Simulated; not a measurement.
# Optical response of Li2SiPbS4

What colour and refractive index does Li2SiPbS4 have at this level of theory?

Main program and level: unnamed code; DFT, r2SCAN, plane-wave PAW, default files, scalar-relativistic, independent-particle optical response without local fields.

### 1. The starting structure

It takes space group I-42m (No. 121, tetragonal). Conventional cell: a = 6.462 Å, b = 6.462 Å, c = 7.733 Å, α = 90.00°, β = 90.00°, γ = 90.00°. Nearest to Pb lie 8 S at 3.07 to 3.18 Å. S has 1 Si at 2.13 Å and 2 Li at 2.46 Å and 2 Pb at 3.07 to 3.18 Å nearest. Nearest to Si lie 4 S at 2.13 Å. Nearest to Li lie 4 S at 2.46 Å. Farther neighbours and most contacts between anions are not listed.

### 2. Ground state and bands

The self-consistent density comes first; it also tells whether there is a gap, which decides the occupations and the need for a Drude term.

This step: DFT, r2SCAN, plane-wave PAW, default files, scalar-relativistic, ground state.

File input.yaml:

```yaml
crystal:
  lattice:
    - [-3.2309, 3.2309, 3.86665]
    - [3.2309, -3.2309, 3.86665]
    - [3.2309, 3.2309, -3.86665]
  atoms:
    - { symbol: Pb, position: [0.5, 0.5, 0.0] }
    - { symbol: S, position: [0.03401, 0.65219, 0.0] }
    - { symbol: S, position: [0.96599, 0.96599, 0.61818] }
    - { symbol: S, position: [0.65219, 0.03401, 0.0] }
    - { symbol: S, position: [0.34781, 0.34781, 0.38182] }
    - { symbol: Si, position: [0.0, 0.0, 0.0] }
    - { symbol: Li, position: [0.25, 0.75, 0.5] }
    - { symbol: Li, position: [0.75, 0.25, 0.5] }
kpoints:
  mp_grid: { grid: [5, 5, 5] }
  band_path:
    path:
      - [[0.0, 0.0, 0.0], [0.0, 0.0, 0.5], [-0.34909796, 0.34909796, 0.5], [-0.42454898, 0.42454898, 0.42454898], [0.0, 0.0, 0.0], [0.5, 0.5, -0.5], [0.42454898, 0.57545102, -0.42454898], [0.0, 0.5, 0.0], [0.25, 0.25, 0.25], [0.5, 0.5, -0.34909796], [0.5, 0.5, -0.5]]
      - [[0.0, 0.0, 0.5], [0.25, 0.25, 0.25]]
    npoints: 4
scf:
  occupations: { method: fermi_dirac, width: 0.05 }
  n_extra_bands: 12
hamiltonian:
  xc: r2scan
  pseudopotentials: { kind: paw }
output:
  forces: true
  stress: true
  populations: true
  write_bands: true
```

Started as:

```sh
dft run input.yaml --threads 4 --pin off --max-ram 8192MiB --backend cpu --events-out ev --progress --plain --runs-dir out
```

Numbers of over 12 decimals in the logs are rounded to 6 here.

The program printed:

```text
scf.n_extra_bands = 12 over 24 filled bands (N_el = 48.0): the run solves 36 bands
Engine: dft, x86_64-unknown-linux-gnu
Pseudopotentials: kind: paw
Pseudopotential: Pb, paw, valence charge 14, recommended cutoff 500 eV (meta_gga), Pb.paw
Pseudopotential: S, paw, valence charge 6, recommended cutoff 500 eV (meta_gga), S.paw
Pseudopotential: Si, paw, valence charge 4, recommended cutoff 500 eV (meta_gga), Si.paw
Pseudopotential: Li, paw, valence charge 3, recommended cutoff 500 eV (meta_gga), Li.paw
Functional definition: r2SCAN
  parameter k0 = 0.174
  parameter k1 = 0.065
  parameter a1 = 4.9479
  exchange = r2scan_x(k0 = k0, k1 = k1, a1 = a1)
  correlation = r2scan_c
Crystal: 8 atoms, lattice volume = 161.451 Å³
Basis set: ecut = 500 eV, 4083 PW (Γ), exchange–correlation on 180×180×180 points (64 copies of the dense FFT grid, shifted against one another)
Bands: 36, of which v1, the nominal top of the filled ones, is band 24 counted from 1 (23 counted from 0)
Symmetry: 8 space group operations
Space group: I-42m (ITA 121), of the structure as read, at distance tolerance 5.4e-5 Å
k-points: 18 of 125 (time reversal used)
Non-local potential: Pb, projectors of the file, l = 0: 2, l = 1: 2, l = 2: 2, l = 3: 2
Non-local potential: S, projectors of the file, l = 0: 2, l = 1: 2, l = 2: 2
Non-local potential: Si, projectors of the file, l = 0: 2, l = 1: 2, l = 2: 2
Non-local potential: Li, projectors of the file, l = 0: 3, l = 1: 2, l = 2: 1
PAW form: soft (Blöchl's): semilocal exchange-correlation on the pseudo side does not see the compensation charge
PAW frozen core: Pb, regenerated for the run's functional (the file was generated under x = pbe(κ = 0.804, μ = 0.219515), c = pbe(β = 0.066725))
PAW frozen core: S, regenerated for the run's functional (the file was generated under x = pbe(κ = 0.804, μ = 0.219515), c = pbe(β = 0.066725))
PAW frozen core: Si, regenerated for the run's functional (the file was generated under x = pbe(κ = 0.804, μ = 0.219515), c = pbe(β = 0.066725))
PAW one-centre angular grid: Pb, 590 points (default); XC on 160 Gauss nodes
PAW one-centre angular grid: S, 302 points (default); XC on 160 Gauss nodes
PAW one-centre angular grid: Si, 302 points (default); XC on 160 Gauss nodes
PAW one-centre angular grid: Li, 302 points (default); XC on 327 of its mesh's 2665 points in the sphere
Initial density: superposition of atomic densities (neutral atoms: chi_scale 0, normalization atom), corrected by the library's trained network
Initial wavefunctions: pseudopotential atomic-orbital guess
Functional: x = r2scan, c = r2scan; τ floored in thin density (d = 2e-4 eV/Å³)
SCF iter   1: F=—  HF=-16602.108922 eV  |F-HF|=—  |Δ(HF+E_count)|=         —  Δρ=5.11e-3  dr2=3.61e-2  dr2_τ=5.07e-2  ethr=1.77e-3  ⟨swp⟩=7.4  Hψ=3473  notcnv=0  defer=25
preconditioner: auto → Resta (q_TF=auto, 2.229 Å⁻¹)  ε∞=2.9  [insulator: Δε(μ)=2.814 eV  Ē_g=13.962 eV  σ=0.050 eV  W_gap=1.00  n_scr=26 (ndim 8)  ℏωp=19.4 eV  f_vac=0.005  D(μ)=0.00/eV (n_scr^D=0)  ε∞_Penn≈2.9]
SCF iter   2: F=—  HF=-16602.195414 eV  |F-HF|=—  |Δ(HF+E_count)|=   8.65e-2  Δρ=2.71e-3  dr2=8.93e-3  dr2_τ=2.42e-4  ethr=7.53e-5  ⟨swp⟩=2.1  Hψ=1320  notcnv=0  defer=86
SCF iter   3: F=—  HF=-16602.194109 eV  |F-HF|=—  |Δ(HF+E_count)|=   1.30e-3  Δρ=7.52e-4  dr2=6.77e-4  dr2_τ=4.02e-5  ethr=1.86e-5  ⟨swp⟩=2.0  Hψ=958  notcnv=0  defer=86
SCF iter   4: F=—  HF=-16602.194179 eV  |F-HF|=—  |Δ(HF+E_count)|=   6.98e-5  Δρ=1.14e-4  dr2=1.45e-5  dr2_τ=9.54e-7  ethr=1.41e-6  ⟨swp⟩=3.0  Hψ=1020  notcnv=0  defer=86
SCF iter   5: F=—  HF=-16602.194171 eV  |F-HF|=—  |Δ(HF+E_count)|=   8.35e-6  Δρ=2.38e-5  dr2=7.86e-7  dr2_τ=3.61e-8  ethr=3.03e-8  ⟨swp⟩=3.0  Hψ=1131  notcnv=0  defer=86
SCF iter   6: F=-16602.194172 eV  HF=-16602.194172 eV  |F-HF|=1.62e-8  |Δ(HF+E_count)|=   6.48e-7  Δρ=5.58e-6  dr2=5.71e-8  dr2_τ=4.73e-9  ethr=2.08e-10  ⟨swp⟩=11.9  Hψ=3642  notcnv=0
SCF 1 converged in 6 iterations: F = -16602.194172 eV  dr2 = 5.71e-8
  greatest PAW one-centre occupation: 0.999 electrons in one spin orbital (limit 2), on the Li atom at site 7 (counted from 0), in its partial waves of l = 0
NSCF: frozen V_eff on 46 k-points
SCF converged after 6 iterations
Free energy (F): -16602.194172 eV
Harris-Foulkes:  -16602.194172 eV  (|F-HF|=1.62e-8)
Internal energy: -16602.194172 eV  (E = F + TS)
E sigma→0 (E₀):  -16602.194172 eV
Fermi energy:    6.221308 eV
--- Per-component energies (eV) ---
  E_band       = -293.321304
  E_kinetic    = 802.853160
  E_local      = -2040.674335  (includes V_loc(G=0)·N_el)
  E_nonlocal   = 420.921211
  E_hartree    = 745.768330
  E_xc         = -651.717294
  E_vxc        = -608.166292  (∫ρ·V_xc dr)
  E_paw        = -13431.469456  (= ΣΔE_a)
  E_vpaw       = -392.212693  (= ΣTr[D̂ρ^β])
  E_aug_tail   = -0.000182  (compensation charges beyond the density's cutoff)
  E_vtau       = 32.419736  (kinetic-family band-sum trace: ∫τ·v_τ [+ j·A + Jᵃ·Aᵃ] dr)
  E_ewald      = -2448.325609
  E_core_change = 0.450002  (= ΣΔE_core)
  E_smearing   = -0.000000  (= −TS)
  E_closure    = 0.000000  (closes the sum)
  Σ components = -16602.194172   (vs F -16602.194172, Δ=0.00e0)
--- Forces (eV/Å), atoms counted from 1 ---
  atom   1  Pb    -0.00000000    -0.00000000    -0.00000000
  atom   2  S     -0.01786631     0.01786631    -0.04824009
  atom   3  S     -0.01786631    -0.01786631     0.04824009
  atom   4  S      0.01786631    -0.01786631    -0.04824009
  atom   5  S      0.01786631     0.01786631     0.04824009
  atom   6  Si    -0.00000000     0.00000000     0.00000000
  atom   7  Li    -0.00000000     0.00000000     0.00000000
  atom   8  Li    -0.00000000     0.00000000     0.00000000
  max |Σ_I F_I| component: 5.37e-17 eV/Å
--- Stress (GPa, compression-positive) ---
        0.451560      -0.000000       0.000000
        0.000000       0.451560      -0.000000
        0.000000      -0.000000       0.725023
  P = ⅓ Tr σ = 0.5427 GPa (5.427 kbar)
--- Band table (eV; the first three rows and the last of 18) ---
  k-point 0: bands = [... 20 lower, 3.4749, 3.6939, 4.0523, 4.0523, 8.4929, 10.2180, 10.3417, 10.3417, ... 8 higher]
  k-point 1: bands = [... 20 lower, 3.5615, 3.6012, 3.9875, 4.0412, 8.4961, 9.1221, 9.7244, 10.3074, ... 8 higher]
  k-point 2: bands = [... 20 lower, 3.6265, 3.6737, 4.1992, 4.2489, 8.1236, 8.9102, 9.4199, 9.8274, ... 8 higher]
  k-point 17: bands = [... 20 lower, 3.9241, 4.4437, 4.6427, 4.7651, 7.6595, 8.0977, 8.8795, 9.1958, ... 8 higher]
--- Löwdin populations: 8 sites ---
  site symbol       q [e]
     0     Pb     13.3330
     1      S      6.5836
     2      S      6.5836
     3      S      6.5836
     4      S      6.5836
     5     Si      3.2391
     6     Li      2.3440
     7     Li      2.3440
  spilling = 0.008449 (of n_electrons = 48.000000)
```

Run time: 13 s. Hardware: 4 threads of Intel Xeon at 2.70GHz, shared host; peak memory 0.9 GiB.

Read-outs, printed or worked out from the files:

* free energy: -16602.1942 eV
* Fermi energy: 6.221 eV
* gap by band count: 2.827 eV
* electrons: 48
* symmetry operations: 8
* pressure: 0.5427 GPa
* gap on the k-mesh: 2.827 eV
* volume: 161.5 Å³
* gap on the path: 2.696 eV
* least direct gap on the path: 2.737 eV

There is a gap, 2.70 eV on the path, so no carriers' term is needed. The cell is left with a pressure of 0.5 GPa and forces up to 0.05 eV/Å, as it stands unrelaxed at this level.

The electronic bands at the labelled points (eV, zero at the Fermi level; v1 is the highest filled band, c1 the lowest empty one):

```
    point     v4     v3     v2     v1    c1    c2    c3    c4
        Γ  -2.75  -2.53  -2.17  -2.17  2.27  4.00  4.12  4.12
  halfway  -2.76  -2.65  -2.13  -2.12  2.12  2.78  3.37  3.88
        X  -2.52  -2.42  -2.12  -1.94  2.20  2.34  3.19  3.67
  halfway  -2.42  -2.22  -2.01  -1.98  2.22  2.35  2.56  3.45
        Y  -2.26  -1.81  -1.61  -1.54  1.49  2.01  2.69  2.84
  halfway  -2.20  -1.77  -1.53  -1.51  1.51  1.92  2.58  2.81
        S  -2.18  -1.75  -1.51  -1.50  1.54  1.86  2.55  2.81
  halfway  -2.64  -2.56  -2.22  -1.90  2.17  2.39  2.79  3.81
        Γ  -2.75  -2.53  -2.17  -2.17  2.27  4.00  4.12  4.12
  halfway  -2.50  -2.50  -2.19  -1.93  2.59  2.91  2.91  3.44
        Z  -1.88  -1.74  -1.74  -1.37  1.85  1.85  2.39  2.40
  halfway  -2.00  -1.74  -1.64  -1.40  1.73  1.85  2.43  2.54
       S1  -2.18  -1.75  -1.51  -1.50  1.54  1.86  2.55  2.81
  halfway  -2.58  -2.03  -1.98  -1.36  1.37  2.02  2.87  3.80
        N  -2.46  -2.32  -2.19  -1.32  1.59  1.94  3.23  3.53
  halfway  -2.73  -2.33  -2.25  -1.67  1.71  2.25  3.33  3.92
        P  -2.56  -2.30  -2.30  -2.06  2.36  2.47  2.47  4.57
  halfway  -2.53  -2.28  -1.97  -1.95  1.87  2.31  2.92  3.75
       Y1  -2.26  -1.81  -1.61  -1.54  1.49  2.01  2.69  2.84
  halfway  -2.06  -1.76  -1.58  -1.44  1.64  1.90  2.47  2.62
        Z  -1.88  -1.74  -1.74  -1.37  1.85  1.85  2.39  2.40
jump to X  -2.52  -2.42  -2.12  -1.94  2.20  2.34  3.19  3.67
  halfway  -2.54  -2.26  -2.24  -2.06  2.21  2.44  2.94  3.91
        P  -2.56  -2.30  -2.30  -2.06  2.36  2.47  2.47  4.57
```

(Part 1 of 2 ends here.)

[Logs are printed without paths, hosts, clocks, repeated set-up lines and the standing remarks that a program may print on its own settings, such as how far it seeks lower states.]

[Hosts, paths, dates, database ids (printed as entryN), source tags and the programs' standing remarks are cut or masked in the printed files.]
